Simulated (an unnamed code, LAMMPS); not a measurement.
## Li+ BF4- in propylene carbonate and diethyl carbonate at 400 K (222 atoms): cost and accuracy of settings

Aim: see how far forces, energy, pressure and gap of Li+ BF4- in propylene carbonate and diethyl carbonate at 400 K (222 atoms) move when the settings change, and what each change costs. A setting counts as converged where the r.m.s. difference of forces stays under 1 % of the r.m.s. force.

Program: the unnamed code. Level of theory: Kohn-Sham DFT, PBE+D4, PAW (set soft_2), plane waves. Results are calculated unless marked as measured.

### Step 1. The starting structure

The cell holds 222 atoms: 59 C, 39 O, 106 H, 3 B, 12 F and 3 Li. Cell: a = 13.600 Å, b = 13.600 Å, c = 13.600 Å, α = 90.0°, β = 90.0°, γ = 90.0°. 6 propylene carbonate, 7 diethyl carbonate, 3 Li+, 3 BF4- placed at random, at 1.14 g/cm³; overlaps pushed apart, then 10 ps at 550 K with stiff harmonic cages for PF6 and BF4 with UFF radii; Joung-Cheatham ions (J. Phys. Chem. B 112, 9020 (2008)); MMFF94 bonds, angles, torsions, charges and radii (Halgren, J. Comput. Chem. 17, 490 (1996)) in harmonic and 12-6 forms; charges of ions scaled by 0.8. Snapshot after 30 ps at 400 K and fixed volume.

What the set-up can't give: The network of contacts between molecules at the start is that of the classical potential that made the cell, and needn't be the one that DFT or experiment would give. The density was typed from a rule of thumb and may lie off the real one at this temperature. The Brillouin zone is sampled at Γ only, in a cell whose shortest periodic width is 14 Å.

### Step 2. How the cell was made

A classical potential makes the cell.

This step: classical MD, stiff harmonic cages for PF6 and BF4 with UFF radii; Joung-Cheatham ions (J. Phys. Chem. B 112, 9020 (2008)); MMFF94 bonds, angles, torsions, charges and radii (Halgren, J. Comput. Chem. 17, 490 (1996)) in harmonic and 12-6 forms; charges of ions scaled by 0.8 (LAMMPS 22 Jul 2025 - Update 4).

File in.lmp:

```
# Li+ BF4- in propylene carbonate and diethyl carbonate
units real
atom_style full
boundary p p p
bond_style harmonic
angle_style harmonic
dihedral_style opls
improper_style harmonic
special_bonds lj 0 0 0.5 coul 0 0 0.75
read_data data.lmp
neigh_modify delay 0 every 1 check yes one 4000
comm_modify cutoff 12.0
timestep 0.5
thermo_style custom step time temp pe press density
thermo_modify norm yes
# push overlapping molecules apart
pair_style soft 2.6
pair_coeff * * 0.0
variable a equal ramp(1,60)
fix ad all adapt 1 pair soft a * * v_a
velocity all create 550 653242 mom yes dist gaussian
fix lim all nve/limit 0.03
fix lan all langevin 550 550 50 653243 zero yes
thermo 1000
run 3000 post no
unfix ad
pair_style lj/cut/coul/long 9.0
pair_modify mix arithmetic tail yes
pair_coeff 1 1 0.0678 3.3680   # C
pair_coeff 2 2 0.0763 3.0430   # O
pair_coeff 3 3 0.0678 3.4070   # C
pair_coeff 4 4 0.0763 2.9870   # O
pair_coeff 5 5 0.0216 2.5400   # H
pair_coeff 6 6 0.1800 3.6375   # B
# [... 20 lines left out ...]
compute msd all msd com yes
thermo 7500
fix md all nvt temp 400 400 100
run 30000 post no
print "== T400: mean square displacement over the hold $(c_msd[4]:%.2f) A^2"
unfix md
uncompute msd
write_dump all custom T400.dump id type xs ys zs modify sort id
```

Run with:

```
$ lmp -in in.lmp -log none -nocite
```

Numbers of over 12 decimals in the logs are rounded to 6 here.

Output:

```text
LAMMPS (22 Jul 2025 - Update 4)
Reading data file ...
  orthogonal box = (0 0 0) to (13.59954 13.59954 13.59954)
  222 atoms
  orthogonal box = (0 0 0) to (13.59954 13.59954 13.59954)
  227 bonds
  341 angles
  364 dihedrals
  13 impropers
WARNING: Bond/angle/dihedral extent > half of periodic box length
   Step          Time           Temp          PotEng         Press         Density
         0   0              550            0.3441357      3415.9771      1.1360011
      1000   500            477.59679      1.6356839      19322.463      1.1360011
      2000   1000           448.49226      1.5099352      12098.728      1.1360011
      3000   1500           514.41795      1.4136918      17814.556      1.1360011
WARNING: Bond/angle/dihedral extent > half of periodic box length
3000 steps with 222 atoms
PPPM initialization ...
  G vector (1/distance) = 0.29535637
  grid = 8 8 8
[... 31 lines left out ...]
10000 steps with 222 atoms
WARNING: Bond/angle/dihedral extent > half of periodic box length
   Step          Time           Temp          PotEng         Press         Density
[... 4 lines left out ...]
WARNING: Bond/angle/dihedral extent > half of periodic box length
5000 steps with 222 atoms
WARNING: Bond/angle/dihedral extent > half of periodic box length
   Step          Time           Temp          PotEng         Press         Density
[... 2 lines left out ...]
     30000   29000          401.75311     -3.0149389      5754.4451      1.1360011
     37500   36500          440.78575     -3.0491222      2623.6402      1.1360011
     45000   44000          419.42397     -3.0447118     -3042.1273      1.1360011
     47000   46000          420.03729     -3.0932156     -6197.4519      1.1360011
WARNING: Bond/angle/dihedral extent > half of periodic box length
30000 steps with 222 atoms
== T400: mean square displacement over the hold 15.67 A^2
```

The input also reads data.lmp (atoms, bonds and types; not printed here).

### Step 3. Plane-wave single point

This run is the reference for what follows, at a cutoff of 420 eV.

File input.yaml:

```yaml
crystal:
  lattice:
    - [13.59954, 0.0, 0.0]
    - [0.0, 13.59954, 0.0]
    - [0.0, 0.0, 13.59954]
  atoms:
    - { symbol: C, position: [0.66344, 0.89549, 0.29679] }
    - { symbol: C, position: [0.56436, 0.84822, 0.30709] }
    - { symbol: O, position: [0.56681, 0.75833, 0.36219] }
    - { symbol: C, position: [0.48055, 0.70533, 0.35918] }
    - { symbol: O, position: [0.40169, 0.73274, 0.32715] }
    - { symbol: O, position: [0.49464, 0.61243, 0.39176] }
    - { symbol: C, position: [0.41295, 0.55619, 0.41163] }
    - { symbol: C, position: [0.41911, 0.47243, 0.34069] }
    - { symbol: H, position: [0.66253, 0.96924, 0.26538] }
    - { symbol: H, position: [0.71406, 0.84709, 0.26356] }
    - { symbol: H, position: [0.6876, 0.90974, 0.37658] }
    - { symbol: H, position: [0.53632, 0.82869, 0.23653] }
    - { symbol: H, position: [0.52121, 0.90226, 0.35906] }
    - { symbol: H, position: [0.41915, 0.52914, 0.48751] }
    - { symbol: H, position: [0.34268, 0.59376, 0.4078] }
    - { symbol: H, position: [0.42874, 0.49451, 0.25984] }
    - { symbol: H, position: [0.3532, 0.43175, 0.34748] }
    - { symbol: H, position: [0.48704, 0.43077, 0.35892] }
    - { symbol: C, position: [0.00661, 0.29083, 0.77534] }
    - { symbol: C, position: [0.03882, 0.26264, 0.88104] }
    - { symbol: O, position: [0.05868, 0.15751, 0.88758] }
    - { symbol: C, position: [0.14386, 0.15107, 0.94435] }
    - { symbol: O, position: [0.18529, 0.21501, 0.99479] }
    - { symbol: O, position: [0.18207, 0.06322, 0.93637] }
    - { symbol: C, position: [0.28274, 0.05516, 0.9741] }
    - { symbol: C, position: [0.33342, 0.95383, 0.95246] }
    - { symbol: H, position: [0.07302, 0.29352, 0.72498] }
    - { symbol: H, position: [0.96615, 0.35775, 0.77054] }
    - { symbol: H, position: [0.95646, 0.23146, 0.75169] }
    - { symbol: H, position: [0.975, 0.27779, 0.93272] }
    - { symbol: H, position: [0.09757, 0.3157, 0.90758] }
    - { symbol: H, position: [0.32395, 0.11571, 0.94049] }
    [... 184 atom lines left out ...]
    - { symbol: F, position: [0.22777, 0.17525, 0.505] }
    - { symbol: F, position: [0.17523, 0.21674, 0.37126] }
    - { symbol: F, position: [0.07471, 0.2054, 0.518] }
    - { symbol: Li, position: [0.22328, 0.07417, 0.35099] }
    - { symbol: Li, position: [0.26433, 0.73888, 0.3303] }
    - { symbol: Li, position: [0.19165, 0.08156, 0.61267] }
kpoints:
  mp_grid: { grid: [1, 1, 1] }
hamiltonian:
  xc: pbe
  dispersion: d4
scf:
  occupations: { method: fixed }
output:
  forces: true
  stress: true
  populations: true
  dos:
    method: { smearing: { sigma: 0.1 } }
    de: 0.1
    projected: { site_lists: { B: [B], C: [C], F: [F], H: [H], Li: [Li] } }
  eigenvalues: true
  write_density: true
  write_potential: true
  volumetric_format: npy
```

Run with:

```
$ dft run input.yaml --threads 4 --pin off --max-ram 8192MiB --backend cpu --events-out ev --progress --plain --runs-dir out
```

Output:

```text
Engine: dft, aarch64-unknown-linux-gnu
Pseudopotentials: kind: paw
Pseudopotential: C, paw, valence charge 4, recommended cutoff 420 eV (normal), C.paw
Pseudopotential: O, paw, valence charge 6, recommended cutoff 420 eV (normal), O.paw
Pseudopotential: H, paw, valence charge 1, recommended cutoff 420 eV (normal), H.paw
Pseudopotential: B, paw, valence charge 3, recommended cutoff 420 eV (normal), B.paw
Pseudopotential: F, paw, valence charge 7, recommended cutoff 420 eV (normal), F.paw
Pseudopotential: Li, paw, valence charge 3, recommended cutoff 420 eV (normal), Li.paw
[... 5 lines on functional and potentials left out ...]
Crystal: 222 atoms, lattice volume = 2515.201 Å³
Basis set: ecut = 420 eV, 49173 PW (Γ), exchange–correlation on 192×192×192 points (8 copies of the dense FFT grid, shifted against one another)
Bands: 561, of which v1, the nominal top of the filled ones, is band 339 counted from 1 (338 counted from 0)
Symmetry: 1 space group operations
Space group: P1 (ITA 1), of the structure as read, at distance tolerance 1.4e-4 Å
k-points: 1
[... 13 lines on functional and potentials left out ...]
Initial density: superposition of atomic densities (neutral atoms: chi_scale 0, normalization atom), corrected by the library's trained network
Initial wavefunctions: pseudopotential atomic-orbital guess
Functional: x = pbe(κ = 0.804, μ = 0.219515), c = pbe(β = 0.066725)
SCF iter   1: F=—  HF=-49417.085789 eV  |F-HF|=—  |Δ(HF+E_count)|=         —  Δρ=4.84e-3  dr2=9.10e-1  ethr=1.77e-3  ⟨swp⟩=5.0  Hψ=1950  notcnv=0  defer=219
preconditioner: auto → Resta (q_TF=auto, 2.193 Å⁻¹)  ε∞=2.3  [insulator: Δε(μ)=5.289 eV  Ē_g=16.574 eV  n_scr=460 (ndim 8)  ℏωp=19.0 eV  f_vac=0.297  ε∞_Penn≈2.3]
SCF iter   2: F=—  HF=-49416.885774 eV  |F-HF|=—  |Δ(HF+E_count)|=   2.00e-1  Δρ=2.59e-3  dr2=2.14e-1  ethr=1.34e-4  ⟨swp⟩=2.0  Hψ=803  notcnv=0  defer=217
SCF iter   3: F=—  HF=-49416.861264 eV  |F-HF|=—  |Δ(HF+E_count)|=   2.45e-2  Δρ=1.77e-3  dr2=9.38e-2  ethr=3.16e-5  ⟨swp⟩=3.0  Hψ=661  notcnv=0  defer=220
SCF iter   4: F=—  HF=-49416.842645 eV  |F-HF|=—  |Δ(HF+E_count)|=   1.86e-2  Δρ=5.33e-4  dr2=1.05e-2  ethr=1.38e-5  ⟨swp⟩=3.0  Hψ=662  notcnv=0  defer=220
SCF iter   5: F=—  HF=-49416.840535 eV  |F-HF|=—  |Δ(HF+E_count)|=   2.11e-3  Δρ=2.53e-4  dr2=1.79e-3  ethr=1.54e-6  ⟨swp⟩=2.0  Hψ=952  notcnv=0  defer=220
SCF iter   6: F=—  HF=-49416.840220 eV  |F-HF|=—  |Δ(HF+E_count)|=   3.14e-4  Δρ=1.21e-4  dr2=3.36e-4  ethr=2.64e-7  ⟨swp⟩=2.0  Hψ=683  notcnv=0  defer=220
SCF iter   7: F=—  HF=-49416.840188 eV  |F-HF|=—  |Δ(HF+E_count)|=   3.25e-5  Δρ=3.68e-5  dr2=2.91e-5  ethr=4.95e-8  ⟨swp⟩=2.0  Hψ=681  notcnv=0  defer=215
SCF iter   8: F=—  HF=-49416.840702 eV  |F-HF|=—  |Δ(HF+E_count)|=   5.14e-4  Δρ=1.99e-5  dr2=8.60e-6  ethr=4.29e-9  ⟨swp⟩=3.0  Hψ=686  notcnv=0  defer=214
SCF iter   9: F=—  HF=-49416.840702 eV  |F-HF|=—  |Δ(HF+E_count)|=   5.84e-7  Δρ=5.80e-6  dr2=8.15e-7  ethr=1.27e-9  ⟨swp⟩=2.0  Hψ=681  notcnv=0  defer=214
SCF iter  10: F=—  HF=-49416.840702 eV  |F-HF|=—  |Δ(HF+E_count)|=   1.07e-7  Δρ=2.58e-6  dr2=1.57e-7  ethr=1.20e-10  ⟨swp⟩=2.0  Hψ=680  notcnv=0  defer=214
SCF iter  11: F=-49416.840702 eV  HF=-49416.840702 eV  |F-HF|=1.60e-8  |Δ(HF+E_count)|=   1.07e-8  Δρ=1.19e-6  dr2=3.47e-8  ethr=1.47e-11  ⟨swp⟩=21.0  Hψ=5435  notcnv=0
SCF 1 converged in 11 iterations: F = -49416.840702 eV  dr2 = 3.47e-8
  greatest PAW one-centre occupation: 1.000 electrons in one spin orbital (limit 2), on the Li atom at site 220 (counted from 0), in its partial waves of l = 0
WARN: The input density's exchange-correlation potential varies sharply where the density is thin. Do not read a vacuum level from v_tot or v_xc, or from such a field of the output density. On a cell that repeats whose density bears no net charge and no dipole along the vacuum's axis use v_es (v_loc + v_h of the components); [...]
SCF converged after 11 iterations
Free energy (F): -49416.840702 eV
Harris-Foulkes:  -49416.840702 eV  (|F-HF|=1.60e-8)
Internal energy: -49416.840702 eV  (E = F + TS)
E sigma→0 (E₀):  -49416.840702 eV
Fermi energy:    -1.421918 eV
--- Per-component energies (eV) ---
  E_band       = -6241.195998
  E_kinetic    = 16372.486254
  E_local      = -66470.745447  (includes V_loc(G=0)·N_el)
  E_nonlocal   = 4469.663124
  E_hartree    = 25930.230682
  E_xc         = -7720.705960
  E_vxc        = -9750.485799  (∫ρ·V_xc dr)
  E_paw        = -14802.980328  (= ΣΔE_a)
  E_vpaw       = -2722.549973  (= ΣTr[D̂ρ^β])
  E_aug_tail   = -0.024345  (compensation charges beyond the density's cutoff)
  E_ewald      = -7184.788456
  E_disp       = -9.976226  (pairwise vdW)
  E_smearing   = -0.000000  (= −TS)
  E_closure    = -0.000000  (closes the sum)
  Σ components = -49416.840702   (vs F -49416.840702, Δ=0.00e0)
--- Forces (eV/Å), atoms counted from 1 ---
  atom   1  C      0.14406532     0.28506682     3.12030149
  atom   2  C     -0.95399675     2.04843203     1.80908948
  atom   3  O     -0.66736156    -1.78240216     0.38379436
  atom   4  C      0.72719910    -0.19980106    -0.24290799
  atom   5  O      0.57335410     0.77283088     0.16593442
  atom   6  O      2.36849706     2.93718293     0.44166233
  atom   7  C     -1.06807325    -1.52775652     0.08948654
  atom   8  C      1.27807957     0.10849084    -1.30333003
  atom   9  H     -0.26319261    -0.13244589    -0.43755174
  atom  10  H      1.14922241    -0.64196709    -0.78971005
  atom  11  H      0.11173499    -0.25901548    -1.26045942
  atom  12  H     -1.09601401     0.34399532    -0.80753133
  atom  13  H      0.09552306    -1.08093885    -1.92510572
  atom  14  H      0.14473014    -0.08225829    -0.06502119
[...]
atom 221  Li    -0.33355020     0.22387901    -0.32126979
  atom 222  Li    -0.08325489    -0.13250660    -0.04470240
  max |Σ_I F_I| component: 1.11e-4 eV/Å
--- Stress (GPa, compression-positive) ---
        0.699099      -0.156766       0.351724
       -0.156767       1.203318       0.017054
        0.351724       0.017053       0.427854
  P = ⅓ Tr σ = 0.7768 GPa (7.768 kbar)
--- Band table (eV) ---
  k-point 0: bands = ["-44.7471", "-44.4898", "-43.7495", "-25.3645", [... 545 levels ...], "10.8919", "10.8982", "10.9207", "10.9576", "10.9789", "11.0114", "11.0320", "11.0353", "11.0860", "11.0985", "11.1263", "11.1475"]
--- Löwdin populations: 222 sites ---
  site symbol       q [e]
     0      C      4.4468
     1      C      4.0252
     2      O      6.2685
[...]
221     Li      2.2052
  spilling = 0.012166 (of n_electrons = 678.000000)
```

The job ended after 70 s (4 threads of Arm Neoverse V2, shared host; peak memory 3.8 GiB).

The program notes that the exchange-correlation potential is rough where the density is thin.

Numbers from this run:

* free energy: -49416.8407 eV
* free energy per atom: -222.5984 eV/atom
* SCF cycles: 11
* pressure: 0.7768 GPa
* r.m.s. force component: 1.011 eV/Å
* longest force: 4.328 eV/Å
* Fermi energy: -1.422 eV
* gap (highest filled to lowest empty level): 4.923 eV
* spilling of the projection: 0.01217

The r.m.s. force component of 1.0 eV/Å and the pressure of 0.78 GPa set the scale for the differences below.

### Step 4. Cutoff 200 eV

A lower cutoff means fewer plane waves; the question is what that does to the forces. It goes from 420 to 200 eV.

Edit input.yaml of step 3 so:

```diff
@@ -23,4 +23,3 @@
   eigenvalues: true
-  write_density: true
-  write_potential: true
-  volumetric_format: npy
+basis:
+  ecutwfc: "200 eV"
```

Output:

```text
Warning: basis.ecutwfc = 200 eV is below the records' recommended 420 eV, and the density's cutoff is lower with it unless basis.ecutrho_ratio is high enough to keep the records' density cutoff: compare with a run at a higher cutoff
[...]
Crystal: 222 atoms, lattice volume = 2515.201 Å³
Basis set: ecut = 200 eV, 16135 PW (Γ), exchange–correlation on 128×128×128 points (8 copies of the dense FFT grid, shifted against one another)
Bands: 561, of which v1, the nominal top of the filled ones, is band 339 counted from 1 (338 counted from 0)
Symmetry: 1 space group operations
[...]
k-points: 1
[...]
SCF iter   1: F=—  HF=-48940.018347 eV  |F-HF|=—  |Δ(HF+E_count)|=         —  Δρ=1.03e-1  dr2=9.53e1  ethr=1.77e-3  ⟨swp⟩=4.0  Hψ=1902  notcnv=0  defer=217
[...]
SCF iter  11: F=-48904.475719 eV  HF=-48904.475719 eV  |F-HF|=6.83e-9  |Δ(HF+E_count)|=   6.55e-8  Δρ=1.04e-6  dr2=2.41e-8  ethr=1.47e-11  ⟨swp⟩=18.0  Hψ=3871  notcnv=0
SCF 1 converged in 11 iterations: F = -48904.475719 eV  dr2 = 2.41e-8
[...]
SCF converged after 11 iterations
Free energy (F): -48904.475719 eV
[...]
Internal energy: -48904.475719 eV  (E = F + TS)
E sigma→0 (E₀):  -48904.475719 eV
Fermi energy:    -1.316137 eV
[...]
--- Forces (eV/Å), atoms counted from 1 ---
  atom   1  C      1.39996764     0.64153825     2.76532885
  atom   2  C     -2.25357905     2.93342394     0.54164713
  atom   3  O     -0.08009642    -3.16357917     1.43530968
  atom   4  C     -2.23395015     0.59571938    -1.25444897
  atom   5  O      3.07202587    -0.06854425     1.12167407
  atom   6  O      3.34846312     3.18769523     0.21951426
  atom   7  C     -2.16971393    -0.98068796     1.24573226
  atom   8  C      1.25216018    -0.94933491    -1.95296389
  atom   9  H     -0.30013843    -0.10390983    -0.44025737
  atom  10  H      1.06703166    -0.55845214    -0.74196083
  atom  11  H      0.19031963    -0.20946767    -1.01287796
  atom  12  H     -1.04106712     0.36561881    -0.70884790
  atom  13  H     -0.05351662    -0.91795110    -1.71745879
  atom  14  H      0.20237853    -0.07595278    -0.02988046
[...]
atom 221  Li    -0.41901335     0.27121390    -0.31754338
  atom 222  Li    -0.10007098     0.00316795    -0.04855806
  max |Σ_I F_I| component: 1.31e-3 eV/Å
--- Stress (GPa, compression-positive) ---
        2.153014      -0.167119       0.631781
       -0.167119       2.142484      -0.567693
        0.631781      -0.567693       2.111530
  P = ⅓ Tr σ = 2.1357 GPa (21.357 kbar)
--- Band table (eV) ---
[...]
--- Löwdin populations: 222 sites ---
  site symbol       q [e]
     0      C      4.4477
     1      C      4.0016
     2      O      6.3097
[...]
221     Li      2.1820
  spilling = 0.011723 (of n_electrons = 678.000000)
```

Elapsed: 30 s, on 4 threads; peak memory 1.5 GiB; 1.9 min of CPU time.

The program notes that the cutoff lies under the one recommended for these potentials.

Forces differ from the reference by 796 meV/Å r.m.s., 79 % of their size, far over a tolerance of 1 %; the energy by +2308 meV/atom, the pressure by +1.4 GPa and the gap by +0.025 eV. The setting is coarser than the default on purpose.

(Part 1 of 3 ends here.)

[Logs are printed without paths, hosts, clocks, repeated set-up lines and the standing remarks that a program may print on its own settings, such as how far it seeks lower states.]

[Hosts, paths, dates, database ids (printed as entryN), source tags and the programs' standing remarks are cut or masked in the printed files.]

[The MMFF94 radii named for the starting cell were scaled by 0.96; in molecules described by MMFF94, hydrogen bound to N, O or S took a small fixed 12-6 site in their place.]
